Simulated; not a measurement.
# H_i (4-fold void) (+1) in a 54-atom cell of MgS (F-43m), part 2 of 2

One charge state (+1) of a hydrogen interstitial in MgS (F-43m), run in a cell of 54 host atoms with 1 H put in.

Plane-wave PAW DFT, r2SCAN; relaxation and single points of a defect supercell at fixed charge in a uniform background.

So far. Step 2 (Geometry, r2SCAN): Among the atoms that came to bonding distance: S24–H55 1.35 Å (from 2.83).

## (3) Single point

Level of this step: plane-wave PAW DFT, r2SCAN; single point of a charged defect supercell on the structure relaxed with r2SCAN.

The relaxed structure is kept and the sampling changed to a 2×2×2 shifted mesh. This run also reports how far each state near the gap is spread.

The sampling is now a 2×2×2 shifted mesh.

qp1.point/input.yaml

```yaml
crystal:
  checkpoint: "../qp1.relax_smeared.run"
  host: checkpoint
total_charge: 1
basis:
  ecutwfc: 500
  xc_grid: 2
hamiltonian:
  xc: r2scan
kpoints:
  mp_grid: { grid: [2, 2, 2], shift: [0.5, 0.5, 0.5] }
scf:
  occupations: { method: fermi_dirac, width: 0.01 }
  max_iter: 60
output:
  forces: true
  eigenvalues: true
  charged_corrections:
    epsilon: 4.14
    static_epsilon: 6.69
    defect_position: [0.25, 0.25, 0.916667]
  eigenstates: { localisation: true }
  populations: true
  band_densities: [{ bands: [v1, v1] }, { bands: [c1, c1] }]
  write_density: true
  write_potential: true
  volumetric_format: npy
checkpoint:
  read: "../qp1.relax_smeared.run"
  write: "../qp1.point.run"
  compress: false
  write_wavefunctions: false
  write_every: 100000
```

Command:

```console
dft run input.yaml --threads 4 --pin off --max-ram 7536MiB --backend cpu --events-out ev --progress --plain --runs-dir out
```

Numbers of over 12 decimals in the logs are rounded to 6 here.

The program printed:

```text
[...]
crystal.checkpoint: the structure is that of <dir>, a `relax` run, at its step 21: its result, under r2scan at a charge of 1 e; 55 atoms read, 0 with a starting moment; crystal.structure_sha256 for this input is
[...]
Crystal: 55 atoms, lattice volume = 1225.188 Å³
Basis set: ecut = 500 eV, 30923 PW (Γ), exchange–correlation on 180×180×180 points (8 copies of the dense FFT grid, shifted against one another)
Bands: 271, of which v1, the nominal top of the filled ones, is band 216 counted from 1 (215 counted from 0)
Symmetry: 1 space group operations
[...]
k-points: 4 of 8 (time reversal used)
[...]
SCF iter   6: F=-76578.398891 eV  HF=-76578.398891 eV  |F-HF|=2.90e-8  |Δ(HF+E_count)|=   6.11e-8  Δρ=2.11e-6  dr2=6.46e-8  dr2_τ=4.84e-9  ethr=2.31e-11  ⟨swp⟩=20.2  Hψ=9490  notcnv=0
SCF 1 converged in 6 iterations: F = -76578.398891 eV  dr2 = 6.46e-8
[...]
SCF converged after 6 iterations
Free energy (F): -76578.398891 eV
[...]
Internal energy: -76578.398891 eV  (E = F + TS)
E sigma→0 (E₀):  -76578.398891 eV
Fermi energy:    4.981613 eV
[...]
--- Forces (eV/Å), atoms counted from 1 ---
  atom   1  Mg     0.00087852    -0.00029731     0.00343857
  atom   2  S      0.00637135    -0.02482790    -0.00585906
  [... 4 atoms left out ...]
  atom   7  Mg    -0.00404165    -0.00067848    -0.00059856
  [... 4 atoms left out ...]
  atom  12  S      0.00644365    -0.00534453    -0.02567661
  [... 6 atoms left out ...]
  atom  19  Mg    -0.01206076    -0.00444588     0.01216918
  atom  20  S      0.01236955    -0.00209188     0.00156584
  [... 3 atoms left out ...]
  atom  24  S     -0.13255587     0.13315762     0.13392844
  atom  25  Mg    -0.00519034    -0.00197046    -0.00254565
  [... 3 atoms left out ...]
  atom  29  Mg    -0.01131820     0.01128872    -0.00530595
  atom  30  S      0.01277213     0.00232869    -0.00249605
  [... 24 atoms left out ...]
  atom  55  H      0.07560214    -0.07547649    -0.07512883
  max |Σ_I F_I| component: 4.21e-2 eV/Å
--- Charged-cell corrections in eV (Makov–Payne, q = +1.000 e, ε = 4.140 of the electrons, 6.690 with the ions) ---
[...]
E_corr1          = +0.469419  (monopole, q²α_M/2εL)
  F Makov-Payne    = n/a  (the rows are of the electrons' constant alone; dft place-levels tells what screens the charge)
[...]
--- Band table (eV) ---
[...]
[... further k-points left out ...]
--- Löwdin populations: 55 sites ---
  site symbol       q [e]
     0     Mg      8.5547
     1      S      7.3166
  [... 4 atoms left out ...]
     6     Mg      8.5547
  [... 4 atoms left out ...]
    11      S      7.3166
  [... 6 atoms left out ...]
    18     Mg      8.5505
    19      S      7.3173
  [... 3 atoms left out ...]
    23      S      6.7886
    24     Mg      8.5531
  [... 3 atoms left out ...]
    28     Mg      8.5505
    29      S      7.3173
  [... 24 atoms left out ...]
    54      H      0.8583
  spilling = 0.007248 (of n_electrons = 432.000000)
--- Band densities, each state counted as filled ---
  window                                       electrons  max residual (eV)  cut levels
  bands: [v1, v1]                               2.000000             1.3e-9           0
  bands: [c1, c1]                               2.000000             4.2e-4           0
```

Wall time 92 s (4 threads of Intel Xeon Platinum 8488C (Sapphire Rapids), shared host); peak memory 6.1 GiB; 5.9 min of CPU time.

Under r2SCAN at a 2×2×2 shifted mesh the largest force component on this structure is 0.13 eV/Å, so it isn't at rest in these settings.

From eigenstates.tsv, first k-point; energies on the run's zero. The participation number counts the atoms that a state is spread over, of 55; bands count from 0.

| spin | band | energy (eV) | occupation | participation | largest share on | share |
| --- | --- | --- | --- | --- | --- | --- |
| both | 210 | 2.627 | 2.00 | 25.7 | S34 | 0.09 |
| both | 211 | 2.630 | 2.00 | 28.1 | S46 | 0.06 |
| both | 212 | 2.691 | 2.00 | 32.1 | S38 | 0.05 |
| both | 213 | 2.696 | 2.00 | 31.6 | S34 | 0.05 |
| both | 214 | 2.849 | 2.00 | 27.9 | S8 | 0.06 |
| both | 215 | 2.852 | 2.00 | 27.0 | S26 | 0.06 |
| both | 216 | 7.106 | 0.00 | 11.4 | Mg41 | 0.18 |
| both | 217 | 7.415 | 0.00 | 33.7 | Mg41 | 0.09 |
| both | 218 | 7.758 | 0.00 | 47.1 | Mg41 | 0.06 |
| both | 219 | 7.800 | 0.00 | 50.1 | Mg19 | 0.03 |
| both | 220 | 7.830 | 0.00 | 51.5 | Mg33 | 0.03 |

Under r2SCAN at the first k-point of a 2×2×2 shifted mesh, the highest filled state is spread over 27 of 55 atoms, and the lowest empty one, 4.25 eV above it, is spread over 11 of 55 atoms.

Valence electrons by atom (Löwdin), nearest atoms first, with the excess over far atoms of the same element, which can also hold differences between inequivalent host sites (the log counts sites from 0):

| atom | distance from the centre (Å) | electrons | excess |
| --- | --- | --- | --- |
| H55 | 2.27 | 0.858 | - |
| Mg7 | 2.47 | 8.555 | 0.001 |
| Mg25 | 2.50 | 8.553 | -0.001 |
| Mg19 | 2.52 | 8.550 | -0.004 |
| Mg29 | 2.52 | 8.550 | -0.004 |
| S24 | 2.63 | 6.789 | -0.529 |
| S2 | 2.81 | 7.317 | -0.001 |
| S12 | 2.82 | 7.317 | -0.001 |

Smooth density of the highest filled band in the bc plane at fractional x = 0.250, through the centre, with atoms of H within 0.45 Å of it.

Values in units of 1e-3 Å⁻³, 13 rows by 16 columns, each cell a mean:
```
0.3 0.3 0.1 0.0 0.1 0.6 1.1 0.4 0.1 0.0 0.4 1.1 0.7 0.1 0.0 0.1
0.0 0.1 0.1 0.0 0.0 0.1 0.2 0.3 0.1 0.0 0.0 0.2 0.3 0.2 0.0 0.0
0.1 0.1 0.3 0.1 0.1 0.1 0.2 0.5 0.4 0.1 0.2 0.1 0.4 0.5 0.2 0.2
0.6 0.2 0.1 0.1 0.2 0.6 0.3 0.1 0.1 0.1 0.9 1.0 0.2 0.1 0.1 0.3
0.4 0.4 0.1 0.0 0.1 0.4 0.5 0.2 0.0 0.0 0.4 1.0 0.5 0.1 0.0 0.1
0.1 0.2 0.2 0.0 0.0 0.0 0.1 0.2 0.1 0.0 0.0 0.2 0.4 0.2 0.0 0.0
0.1 0.3 0.6 0.2 0.2 0.2 0.2 0.5 0.3 0.1 0.1 0.3 1.2 1.2 0.3 0.1
0.9 0.2 0.3 0.3 0.6 1.8 0.8 0.2 0.3 0.1 0.6 0.5 0.4 0.8 0.4 0.6
1.3 0.6 0.1 0.1 0.4 2.2 2.2 0.5 0.1 0.1 0.6 1.2 0.4 0.1 0.1 0.4
0.2 0.2 0.1 0.0 0.0 0.2 0.4 0.2 0.1 0.0 0.1 0.2 0.1 0.0 0.0 0.0
0.1 0.3 0.4 0.1 0.1 0.1 0.5 1.0 0.5 0.1 0.1 0.1 0.4 0.3 0.1 0.0
0.2 0.2 0.5 0.3 0.5 0.9 0.3 0.8 0.9 0.2 0.9 0.6 0.3 0.4 0.2 0.2
0.7 0.3 0.1 0.1 0.6 2.6 1.9 0.3 0.2 0.2 1.8 2.8 0.7 0.1 0.1 0.3
```
Columns run along b (12.0 Å), rows up along c (12.0 Å). Atoms in or near the plane, at fractional coordinates: H at (0.14, 0.81).

Smooth density of the lowest empty band in the bc plane at fractional x = 0.250, through the centre, with atoms of H within 0.45 Å of it.

Ten steps, logarithmic in the rise over the least value, from '0' (0.00 Å⁻³) to '9' (0.26 Å⁻³), each cell a mean:
```
0000000000000000000000000000000000
0111100000000000000000000000000000
1234431000000000000000000000000000
1247875210000000000000000000000000
0136997420000000000000000000000000
0013677521000000000000000000000000
0001234321000000000000000000000000
0000001110000000000000000000000000
0000000000000000000000000000000000
0000000000000000000000000000000000
0000000000000000000000000000000000
0000000000000000000000000000000000
0000000000000000000000000000000000
0000000000000000000000000000000000
0000000000000000000000000000000000
0000000000000000000000000000000000
0000000000000000000000000000000000
0000000000000000000000000000000000
0000000000000000000000000000000000
0000000000000000000000000000000000
0000000000000000000000000000000000
0000000000000000000000000000000000
0000000000000000000000000000000000
0000000000000000000000000000000000
```
Columns run along b (12.0 Å), rows up along c (12.0 Å). Atoms in or near the plane, at fractional coordinates: H at (0.14, 0.81).

Electrostatic potential energy in the bc plane at fractional x = 0.250, through the centre, with atoms of H within 0.45 Å of it. With pseudopotentials it is smooth inside the atoms' cores, unlike the true potential.

Ten even steps from '0' (-5.1 eV) to '9' (8.8 eV), each cell a mean:
```
6545789998864346789998653457899987
8777789999988777889999887778899999
9887788999999999999999999999999999
9874147898899999999998999999999988
8874002788778899999987778999999877
5677524677644679999875446799998754
0247888887520147899874101478998741
0025789988630014789986300257898752
3224689998864224678988643357899875
7666789999987666788999887778899988
8888999999999988889999999999999999
9999999998899999999988899999999988
7899999988778999999987778999999877
4578999986545689999875446799999764
0136899986410258999974101478999852
1014789997520036899986300257899874
5334689998764346789998643357899987
8777789999987777889999887778899998
9999999999999999999999999999999889
8999999998899999999998999999998888
6789999987778999999987778999998765
1368999986544689999875446899998742
0026899986410257999974101478999751
1014789998520036899986300257999874
```
Columns run along b (12.0 Å; values clipped at the 3rd and 97th percentile), rows up along c (12.0 Å). Atoms in or near the plane, at fractional coordinates: H at (0.14, 0.81).

From the caveats of place-levels on the r2SCAN run of this state at a 2×2×2 shifted mesh, each cut to its opening words:

- charge +1: it parts from the run at its places by a charge that spreads by about 2.7 Å along one vector (1.7 Å or more is wide), by its potential at epsilon 4.14, taken [...]
- charge +1: the far atoms show a dipole or second moment of the defect's charge, for which the correction takes or leaves out 0.224 eV: further moments aren't read, and [...]
- charge +1: its displacements don't fall off away from the defect: farther atoms stand 0.019 Å off the host's places

## (4) Results

```yaml
charge: +1
total_moment: none, the run has no spin polarisation
energy_gained_in_the_first_finished_relaxation_of_this_state_as_set_up: 3.34 eV, from the start as set up
largest_displacement_from_the_places_given_at_the_start: 2.27 Å
neighbours_of_h55: S 1.35, Mg 2.63, Mg 2.63, Mg 2.63, S 2.81, S 2.81, S 2.82 Å
highest_filled_state_at_the_first_k_point: spread over 27 of 55 atoms
lowest_empty_state_at_the_first_k_point: 4.25 eV above it, spread over 11 of 55 atoms
```

In words: At charge +1 the cell relaxes by 3.34 eV from its start (a figure that depends in part on that start) in its first finished relaxation; after the last one (r2SCAN) atoms stand up to 2.27 Å from the places given at the start; at the first k-point the highest filled state is spread over 27 of 55 atoms and the lowest empty one lies 4.25 eV above it. place-levels (r2SCAN) holds charge +1 at 0 μB. The energy fell by 3.337 eV from the randomly displaced start; against the sites as typed, H55 ends farthest off, by 2.27 Å, once the mean shift is taken out. H55 ends 2.27 Å from where it was put, so the defect's name tells the start alone. Against a neutral run at the same places, place-levels reads the difference in charge as wide (2.70 Å where it is widest against the cell, wide from 1.70 Å); the carrier so read can be that of either run. What this leaves open: r2SCAN makes the gap too small and tends to spread out bound carriers; force components of up to 0.13 eV/Å remain in a run at the final settings.

[Logs are printed without paths, hosts, clocks, repeated set-up lines and the standing remarks that a program may print on its own settings, such as how far it seeks lower states.]

[Hosts, paths, dates, database ids (printed as entryN), source tags and the programs' standing remarks are cut or masked in the printed files.]

[A defect's name tells the site on which it was built; relaxed atoms can leave that site.]

[For some hosts the program warned that the k-mesh of the response run may be too coarse for force constants and the static dielectric constant; such warnings are not shown here.]
